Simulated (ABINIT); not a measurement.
# SnS2 (Berndtite-2T): G0W0 with ABINIT, start to end, part 2 of 3

How does a plane-wave GW calculation on SnS2 (Berndtite-2T) run from the first input to the gap?

ABINIT 10.8.3; PBEsol and many-body steps on it, plane waves. Known limits of the many-body steps: not at the basis limit; no spin-orbit coupling; coarse k mesh.

So far. Step 2 (Ground state): The gap is indirect, with the least direct gap 0.49 eV higher.

The database entry behind the starting cell differs from later determinations by our own check (c about 0.5 % short), so it need not match the best structure at ambient conditions.

## (3) Bands along the symmetry lines

Level of this step: DFT, PBEsol, plane waves, norm-conserving pseudopotentials (ABINIT).

Levels along a band path, at the cheap level, show where the edges lie and whether the meshes to come will hold them.

run.abi reads:

```
acell 3*1.0 Angstrom
rprim 
  3.639000000016 -0.000000000004 0.000000000000
  -1.819500000005 3.151466444388 0.000000000000
  0.000000000000 0.000000000000 5.868000000000
ntypat 2
znucl 50 16
natom 3
typat 1 2 2
xred 
  0.000000000000 0.000000000000 0.000000000000
  0.333333333333 0.666666666667 0.250000000000
  0.666666666667 0.333333333333 0.750000000000
pp_dirpath "pseudos"
pseudos "Sn.upf, S.upf"
ecut 38
iscf -2
irdden 1
kptopt 0
nkpt 75
kpt 
  0.00000000 0.00000000 0.00000000
  0.06250000 0.00000000 0.00000000
  0.12500000 0.00000000 0.00000000
  0.18750000 0.00000000 0.00000000
  0.25000000 0.00000000 0.00000000
  0.31250000 0.00000000 0.00000000
  0.37500000 0.00000000 0.00000000
  0.43750000 0.00000000 0.00000000
  0.50000000 0.00000000 0.00000000
  0.47916667 0.04166667 0.00000000
  0.45833333 0.08333333 0.00000000
  0.43750000 0.12500000 0.00000000
  0.41666666 0.16666666 0.00000000
  0.39583333 0.20833333 0.00000000
  0.37500000 0.25000000 0.00000000
  0.35416666 0.29166666 0.00000000
  0.33333333 0.33333333 0.00000000
  0.29166666 0.29166666 0.00000000
  0.25000000 0.25000000 0.00000000
  0.20833333 0.20833333 0.00000000
  0.16666666 0.16666666 0.00000000
  0.12500000 0.12500000 0.00000000
  0.08333333 0.08333333 0.00000000
  0.04166667 0.04166667 0.00000000
  0.00000000 0.00000000 0.00000000
  0.00000000 0.00000000 0.06250000
  0.00000000 0.00000000 0.12500000
  0.00000000 0.00000000 0.18750000
  0.00000000 0.00000000 0.25000000
  0.00000000 0.00000000 0.31250000
  0.00000000 0.00000000 0.37500000
  0.00000000 0.00000000 0.43750000
  0.00000000 0.00000000 0.50000000
  0.06250000 0.00000000 0.50000000
  0.12500000 0.00000000 0.50000000
  0.18750000 0.00000000 0.50000000
  0.25000000 0.00000000 0.50000000
  0.31250000 0.00000000 0.50000000
  0.37500000 0.00000000 0.50000000
  0.43750000 0.00000000 0.50000000
  0.50000000 0.00000000 0.50000000
  0.47916667 0.04166667 0.50000000
  0.45833333 0.08333333 0.50000000
  0.43750000 0.12500000 0.50000000
  0.41666666 0.16666666 0.50000000
  0.39583333 0.20833333 0.50000000
  0.37500000 0.25000000 0.50000000
  0.35416666 0.29166666 0.50000000
  0.33333333 0.33333333 0.50000000
  0.29166666 0.29166666 0.50000000
  0.25000000 0.25000000 0.50000000
  0.20833333 0.20833333 0.50000000
  0.16666666 0.16666666 0.50000000
  0.12500000 0.12500000 0.50000000
  0.08333333 0.08333333 0.50000000
  0.04166667 0.04166667 0.50000000
  0.00000000 0.00000000 0.50000000
  0.50000000 0.00000000 0.50000000
  0.50000000 0.00000000 0.43750000
  0.50000000 0.00000000 0.37500000
  0.50000000 0.00000000 0.31250000
  0.50000000 0.00000000 0.25000000
  0.50000000 0.00000000 0.18750000
  0.50000000 0.00000000 0.12500000
  0.50000000 0.00000000 0.06250000
  0.50000000 0.00000000 0.00000000
  0.33333333 0.33333333 0.50000000
  0.33333333 0.33333333 0.43750000
  0.33333333 0.33333333 0.37500000
  0.33333333 0.33333333 0.31250000
  0.33333333 0.33333333 0.25000000
  0.33333333 0.33333333 0.18750000
  0.33333333 0.33333333 0.12500000
  0.33333333 0.33333333 0.06250000
  0.33333333 0.33333333 0.00000000
istwfk *1
nband 24
nbdbuf 2
tolwfr 1e-08
nstep 40
prtwf 0
prtvol 0
indata_prefix "in"
outdata_prefix "out"
tmpdata_prefix "tmp"
```

Run with:

```sh
$ OMP_NUM_THREADS=1 mpirun -n 8 abinit run.abi > log
```

Numbers of over 12 decimals in the logs are rounded to 6 here.

What it wrote:

```text
.Version 10.8.3 of ABINIT. v10.8.2 released Aug 2026.

 Symmetries : space group P-3 m 1 (#164); Bravais hP (primitive hexag.)
[... echo of the input left out ...]
== DATASET  1 ==================================================================
-   mpi_nproc: 8, omp_nthreads: 1 (-1 if OMP is not activated)

--- !DatasetInfo
iteration_state: {dtset: 1, }
dimensions: {natom: 3, nkpt: 75, mband: 24, nsppol: 1, nspinor: 1, nspden: 1, mpw: 5155, }
cutoff_energies: {ecut:  38.0, pawecutdg:  -1.0, }
electrons: {nelect:   3.40000000E+01, charge:   0.00000000E+00, occopt:   1.00000000E+00, tsmear:   1.00000000E-02, }

 Real(R)+Recip(G) space primitive vectors, cartesian coordinates (Bohr,Bohr^-1):
 R(1)=  6.8767134  0.0000000  0.0000000  G(1)=  0.1454183  0.0839573  0.0000000
 R(2)= -3.4383567  5.9554085  0.0000000  G(2)=  0.0000000  0.1679146  0.0000000
 R(3)=  0.0000000  0.0000000 11.0889129  G(3)=  0.0000000  0.0000000  0.0901802
 Unit cell volume ucvol=  4.5413131E+02 bohr^3
 Angles (23,13,12)=  9.00000000E+01  9.00000000E+01  1.20000000E+02 degrees

 getcut: wavevector=  0.0000  0.0000  0.0000  ngfft=  40  40  64
         ecut(hartree)=     38.000   => boxcut(ratio)=   2.07986

--- Pseudopotential description ------------------------------------------------
- Sn Generated using ONCVPSP code by D. R. Hamann
- 50.00000  22.00000  180301                  znucl, zion, pspdat
12 -116133 2 -1 1628                          pspcod,pspxc,lmax,lloc,mmax
     nproj     2     2     2
  pspatm : epsatm=   27.40034533
         --- l  ekb(1:nproj) -->
             0    9.713037   -0.634809
             1    4.010174   -0.276233
             2   -2.400688   -0.611864
 pspatm: atomic psp has been read  and splines computed

- S Generated using ONCVPSP code by D. R. Hamann
- 16.00000   6.00000  180301                  znucl, zion, pspdat
12 -116133 2 -1 1146                          pspcod,pspxc,lmax,lloc,mmax
     nproj     2     2     2
  pspatm : epsatm=    8.71840686
         --- l  ekb(1:nproj) -->
[...]
pspatm: atomic psp has been read  and splines computed

--------------------------------------------------------------------------------

================================================================================
 prteigrs : about to open file out_EIG
 Non-SCF case, kpt    1 (  0.00000  0.00000  0.00000), residuals and eigenvalues=
  6.10E-09  4.07E-09  7.73E-09  3.08E-09  2.90E-09  8.75E-09  5.76E-09  2.23E-09
  4.29E-09  3.64E-09  8.33E-09  6.92E-09  2.96E-09  5.47E-09  4.97E-09  7.57E-09
  4.16E-09  4.82E-09  2.33E-09  3.22E-09  6.72E-09  7.75E-09  9.57E-09  5.24E-07
 -4.5558E+00 -2.9322E+00 -2.9322E+00 -2.9320E+00 -5.9191E-01 -5.9191E-01
 -5.9014E-01 -5.8910E-01 -5.8910E-01 -3.3419E-01 -2.5602E-01 -3.3605E-02
  1.5271E-01  1.5271E-01  1.6299E-01  1.6299E-01  1.7728E-01  2.4561E-01
[...]
Non-SCF case, kpt    2 (  0.06250  0.00000  0.00000), residuals and eigenvalues=
[...]
Non-SCF case, kpt    3 (  0.12500  0.00000  0.00000), residuals and eigenvalues=
[...]
Non-SCF case, kpt   74 (  0.33333  0.33333  0.06250), residuals and eigenvalues=
[...]
Non-SCF case, kpt   75 (  0.33333  0.33333  0.00000), residuals and eigenvalues=
[...]
4.3000E-02  4.3000E-02  5.6014E-02  1.2330E-01  1.2330E-01  2.4893E-01
  4.3134E-01  4.3134E-01  4.5954E-01  4.6089E-01  5.0041E-01  5.0041E-01

--- !ResultsGS
iteration_state: {dtset: 1, }
comment   : Summary of ground state results
lattice_vectors:
- [  6.8767134,  -0.0000000,   0.0000000, ]
- [ -3.4383567,   5.9554085,   0.0000000, ]
- [  0.0000000,   0.0000000,  11.0889129, ]
lattice_lengths: [   6.87671,    6.87671,   11.08891, ]
lattice_angles: [ 90.000,  90.000, 120.000, ] # degrees, (23, 13, 12)
lattice_volume:   4.5413131E+02
convergence: {deltae:  0.000E+00, res2:  0.000E+00, residm:  9.983E-09, diffor:  0.000E+00, }
etotal    :  -2.43499498E+02
entropy   :   0.00000000E+00
fermie    :   1.77283195E-01
cartesian_stress_tensor: null
pressure_GPa: null
xred      :
- [  0.0000E+00,   0.0000E+00,   0.0000E+00, Sn]
- [  3.3333E-01,   6.6667E-01,   2.5000E-01,  S]
- [  6.6667E-01,   3.3333E-01,   7.5000E-01,  S]
cartesian_forces: null
force_length_stats: {min: null, max: null, mean: null, }

 Integrated electronic density in atomic spheres:
 ------------------------------------------------
 Atom  Sphere_radius  Integrated_density
[...]
================================================================================

 ----iterations are completed or convergence reached----

 Mean square residual over all n,k,spin=   49.949E-10; max=  99.833E-10
 reduced coordinates (array xred) for    3 atoms
[...]
0.333333333333      0.666666666667      0.250000000000
       0.666666666667      0.333333333333      0.750000000000

 cartesian coordinates (angstrom) at end:
    1      0.000000     0.000000     0.000000
    2      2e-12     2.100978     1.467000
    3      1.819500     1.050489     4.401000
 length scales=  1.889726125908  1.889726125908  1.889726125908 bohr
              =  1.000000000000  1.000000000000  1.000000000000 angstroms
 prteigrs : about to open file out_EIG
 Eigenvalues (hartree) for nkpt=  75  k points:
 kpt#   1, nband= 24, wtk=  1.00000, kpt=  0.0000  0.0000  0.0000 (reduced coord)
[...]
kpt#   2, nband= 24, wtk=  1.00000, kpt=  0.0625  0.0000  0.0000 (reduced coord)
[...]
kpt#   3, nband= 24, wtk=  1.00000, kpt=  0.1250  0.0000  0.0000 (reduced coord)
[...]
kpt#  74, nband= 24, wtk=  1.00000, kpt=  0.3333  0.3333  0.0625 (reduced coord)
[...]
kpt#  75, nband= 24, wtk=  1.00000, kpt=  0.3333  0.3333  0.0000 (reduced coord)
[...]
-0.58811   -0.24005   -0.24005   -0.09147    0.04300    0.04300    0.05601    0.12330
   0.12330    0.24893    0.43134    0.43134    0.45954    0.46089    0.50041    0.50041

== END DATASET(S) ==============================================================
================================================================================

 -outvars: echo values of variables after computation  --------
            nband          24
             nkpt          75
          spgroup         164
 [... the other variables as echoed above ...]

 Calculation completed.
```

Wall time 23 s (8 MPI ranks of Arm Neoverse V1, shared host); peak memory 0.73 GiB; 3.1 min of CPU time.

Numbers from this step:

| Quantity | Value |
| --- | --- |
| gap | 1.322 eV |
| k of the valence top | 0.0417, 0.0417, 0 |
| k of the conduction bottom | 0.5, 0, 0.3125 |
| least direct gap | 1.859 eV |

The gap is 1.322 eV, −0.044 eV from the run before at this level.

Electronic bands along the path, in eV, zero at the top of the highest filled band:

| point | band 14 | band 15 | band 16 | band 17 | band 18 | band 19 | band 20 | band 21 |
| --- | --- | --- | --- | --- | --- | --- | --- | --- |
| Γ | -0.68 | -0.40 | -0.40 | -0.01 | 1.85 | 3.50 | 5.33 | 5.33 |
| halfway | -2.25 | -1.93 | -0.21 | -0.17 | 2.53 | 4.57 | 6.08 | 6.20 |
| M | -2.82 | -2.63 | -1.10 | -0.32 | 1.63 | 4.33 | 5.76 | 6.03 |
| halfway | -3.28 | -2.78 | -1.24 | -1.15 | 2.03 | 5.70 | 5.92 | 6.67 |
| K | -3.66 | -3.31 | -1.48 | -1.48 | 1.94 | 6.91 | 6.91 | 7.67 |
| halfway | -3.39 | -1.34 | -1.22 | -0.17 | 2.73 | 5.61 | 5.66 | 6.36 |
| Γ | -0.68 | -0.40 | -0.40 | -0.01 | 1.85 | 3.50 | 5.33 | 5.33 |
| halfway | -0.73 | -0.73 | -0.32 | -0.32 | 2.57 | 3.54 | 5.19 | 5.19 |
| A | -0.77 | -0.77 | -0.26 | -0.26 | 3.05 | 3.58 | 5.06 | 5.06 |
| halfway | -1.78 | -1.67 | -1.37 | -0.43 | 2.27 | 5.02 | 6.17 | 6.33 |
| L | -2.46 | -1.87 | -0.78 | -0.68 | 1.40 | 4.55 | 5.40 | 6.22 |
| halfway | -3.54 | -2.66 | -0.60 | -0.42 | 2.30 | 5.07 | 5.81 | 6.18 |
| H | -4.19 | -3.70 | -0.38 | -0.38 | 3.02 | 5.24 | 5.24 | 6.99 |
| halfway | -2.69 | -1.81 | -0.90 | -0.80 | 2.71 | 5.24 | 6.25 | 6.33 |
| A | -0.77 | -0.77 | -0.26 | -0.26 | 3.05 | 3.58 | 5.06 | 5.06 |
| jump to L | -2.46 | -1.87 | -0.78 | -0.68 | 1.40 | 4.55 | 5.40 | 6.22 |
| halfway | -2.55 | -2.43 | -0.76 | -0.50 | 1.36 | 4.42 | 6.10 | 6.42 |
| M | -2.82 | -2.63 | -1.10 | -0.32 | 1.63 | 4.33 | 5.76 | 6.03 |
| jump to H | -4.19 | -3.70 | -0.38 | -0.38 | 3.02 | 5.24 | 5.24 | 6.99 |
| halfway | -3.96 | -3.51 | -0.92 | -0.92 | 2.45 | 6.00 | 6.00 | 7.34 |
| K | -3.66 | -3.31 | -1.48 | -1.48 | 1.94 | 6.91 | 6.91 | 7.67 |

## (4) Empty states on the mesh, 3×3×2 mesh, 106 bands

The sums over transitions need many empty states on a uniform mesh; this step solves for them.

run.abi reads:

```
acell 3*1.0 Angstrom
rprim 
  3.639000000016 -0.000000000004 0.000000000000
  -1.819500000005 3.151466444388 0.000000000000
  0.000000000000 0.000000000000 5.868000000000
ntypat 2
znucl 50 16
natom 3
typat 1 2 2
xred 
  0.000000000000 0.000000000000 0.000000000000
  0.333333333333 0.666666666667 0.250000000000
  0.666666666667 0.333333333333 0.750000000000
pp_dirpath "pseudos"
pseudos "Sn.upf, S.upf"
ecut 38
ngkpt 3 3 2
nshiftk 1
shiftk 0 0 0
kptopt 1
chksymbreak 0
iscf -2
irdden 1
istwfk *1
nband 106
nbdbuf 8
tolwfr 1e-09
nstep 60
prtvol 0
indata_prefix "in"
outdata_prefix "out"
tmpdata_prefix "tmp"
```

What it wrote:

```text
.Version 10.8.3 of ABINIT. v10.8.2 released Aug 2026.

 Symmetries : space group P-3 m 1 (#164); Bravais hP (primitive hexag.)
[... echo of the input left out ...]
== DATASET  1 ==================================================================
-   mpi_nproc: 8, omp_nthreads: 1 (-1 if OMP is not activated)
-    --> not optimal distribution: autoparal keyword recommended in input file <--

--- !DatasetInfo
iteration_state: {dtset: 1, }
dimensions: {natom: 3, nkpt: 6, mband: 106, nsppol: 1, nspinor: 1, nspden: 1, mpw: 5155, }
cutoff_energies: {ecut:  38.0, pawecutdg:  -1.0, }
electrons: {nelect:   3.40000000E+01, charge:   0.00000000E+00, occopt:   1.00000000E+00, tsmear:   1.00000000E-02, }

 Real(R)+Recip(G) space primitive vectors, cartesian coordinates (Bohr,Bohr^-1):
 R(1)=  6.8767134  0.0000000  0.0000000  G(1)=  0.1454183  0.0839573  0.0000000
 R(2)= -3.4383567  5.9554085  0.0000000  G(2)=  0.0000000  0.1679146  0.0000000
 R(3)=  0.0000000  0.0000000 11.0889129  G(3)=  0.0000000  0.0000000  0.0901802
 Unit cell volume ucvol=  4.5413131E+02 bohr^3
 Angles (23,13,12)=  9.00000000E+01  9.00000000E+01  1.20000000E+02 degrees

 getcut: wavevector=  0.0000  0.0000  0.0000  ngfft=  40  40  64
         ecut(hartree)=     38.000   => boxcut(ratio)=   2.07986

--- Pseudopotential description ------------------------------------------------
- Sn Generated using ONCVPSP code by D. R. Hamann
- 50.00000  22.00000  180301                  znucl, zion, pspdat
12 -116133 2 -1 1628                          pspcod,pspxc,lmax,lloc,mmax
     nproj     2     2     2
  pspatm : epsatm=   27.40034533
         --- l  ekb(1:nproj) -->
             0    9.713037   -0.634809
             1    4.010174   -0.276233
             2   -2.400688   -0.611864
 pspatm: atomic psp has been read  and splines computed

- S Generated using ONCVPSP code by D. R. Hamann
- 16.00000   6.00000  180301                  znucl, zion, pspdat
12 -116133 2 -1 1146                          pspcod,pspxc,lmax,lloc,mmax
     nproj     2     2     2
  pspatm : epsatm=    8.71840686
         --- l  ekb(1:nproj) -->
[...]
pspatm: atomic psp has been read  and splines computed

--------------------------------------------------------------------------------

================================================================================
 prteigrs : about to open file out_EIG
 Non-SCF case, kpt    1 (  0.00000  0.00000  0.00000), residuals and eigenvalues=
  9.37E-10  2.33E-10  4.03E-10  2.38E-10  1.15E-10  9.16E-10  7.18E-11  1.11E-10
  1.56E-10  2.09E-10  3.66E-10  8.42E-10  3.83E-10  5.95E-10  1.06E-10  4.96E-10
  7.97E-10  4.65E-10  3.36E-10  1.53E-10  7.17E-10  8.64E-11  2.72E-10  4.21E-10
[...]
3.34E-06  1.76E-04
 -4.5558E+00 -2.9322E+00 -2.9322E+00 -2.9320E+00 -5.9191E-01 -5.9191E-01
 -5.9014E-01 -5.8910E-01 -5.8910E-01 -3.3419E-01 -2.5602E-01 -3.3605E-02
  1.5271E-01  1.5271E-01  1.6299E-01  1.6299E-01  1.7728E-01  2.4561E-01
[...]
2.1065E+00  2.1136E+00  2.1284E+00  2.1450E+00  2.2006E+00  2.2292E+00
  2.2292E+00  2.2552E+00  2.2552E+00  2.2611E+00  2.2753E+00  2.2753E+00
  2.3219E+00  2.3461E+00  2.3587E+00  2.3592E+00
 prteigrs : prtvol=0 or 1, do not print more k-points.

--- !ResultsGS
iteration_state: {dtset: 1, }
comment   : Summary of ground state results
lattice_vectors:
- [  6.8767134,  -0.0000000,   0.0000000, ]
- [ -3.4383567,   5.9554085,   0.0000000, ]
- [  0.0000000,   0.0000000,  11.0889129, ]
lattice_lengths: [   6.87671,    6.87671,   11.08891, ]
lattice_angles: [ 90.000,  90.000, 120.000, ] # degrees, (23, 13, 12)
lattice_volume:   4.5413131E+02
convergence: {deltae:  0.000E+00, res2:  0.000E+00, residm:  9.988E-10, diffor:  0.000E+00, }
etotal    :  -2.43499498E+02
entropy   :   0.00000000E+00
fermie    :   1.77283195E-01
cartesian_stress_tensor: null
pressure_GPa: null
xred      :
- [  0.0000E+00,   0.0000E+00,   0.0000E+00, Sn]
- [  3.3333E-01,   6.6667E-01,   2.5000E-01,  S]
- [  6.6667E-01,   3.3333E-01,   7.5000E-01,  S]
cartesian_forces: null
force_length_stats: {min: null, max: null, mean: null, }

 Integrated electronic density in atomic spheres:
 ------------------------------------------------
 Atom  Sphere_radius  Integrated_density
[...]
================================================================================

 ----iterations are completed or convergence reached----

 Mean square residual over all n,k,spin=   41.922E-11; max=  99.884E-11
 reduced coordinates (array xred) for    3 atoms
[...]
0.333333333333      0.666666666667      0.250000000000
       0.666666666667      0.333333333333      0.750000000000

 cartesian coordinates (angstrom) at end:
    1      0.000000     0.000000     0.000000
    2      2e-12     2.100978     1.467000
    3      1.819500     1.050489     4.401000
 length scales=  1.889726125908  1.889726125908  1.889726125908 bohr
              =  1.000000000000  1.000000000000  1.000000000000 angstroms
 prteigrs : about to open file out_EIG
 Eigenvalues (hartree) for nkpt=   6  k points:
 kpt#   1, nband=106, wtk=  0.05556, kpt=  0.0000  0.0000  0.0000 (reduced coord)
[...]
2.09585    2.10650    2.10650    2.11361    2.12843    2.14497    2.20062    2.22923
   2.22923    2.25519    2.25519    2.26107    2.27530    2.27530    2.32190    2.34606
   2.35872    2.35923
 prteigrs : prtvol=0 or 1, do not print more k-points.

== END DATASET(S) ==============================================================
================================================================================

 -outvars: echo values of variables after computation  --------
            nband         106
             nkpt           6
          spgroup         164
 [... the other variables as echoed above ...]

 Calculation completed.
```

Wall time 17 s (8 MPI ranks); peak memory 0.67 GiB.

Numbers from this step:

- gap: 1.819 eV
- k of the valence top: 0, 0, 0
- k of the conduction bottom: 0.3333, 0, 0.5
- least direct gap: 1.859 eV
- k points computed: 6
- lowest point of the top converged band, above the valence top: 56.5428 eV

On this mesh the gap is 1.819 eV. The earlier step found 1.366 eV, so this mesh misses an edge.

(Continued in part 3 of 3.)

[Paths, hosts, dates, memory and timing lines, banners, echoed tables and standing remarks are left out of the program output.]

[Logs are printed without paths, hosts, clocks, repeated set-up lines and the standing remarks that a program may print on its own settings, such as how far it seeks lower states.]

[Runs of the session that timed out or met a known fault of the program may be left out.]

[Hosts, paths, dates, database ids (printed as entryN), source tags and the programs' standing remarks are cut or masked in the printed files.]

[G0W0 gaps are taken among the corrected bands and points alone; a level outside them can change the order at an edge.]

[Where the unnamed code stands beside ABINIT at settings called matched, ABINIT's density can come from a denser mesh and the files from another edition; pairs whose starting gaps differed by over 0.03 eV were left out, so agreement reads better than it is.]
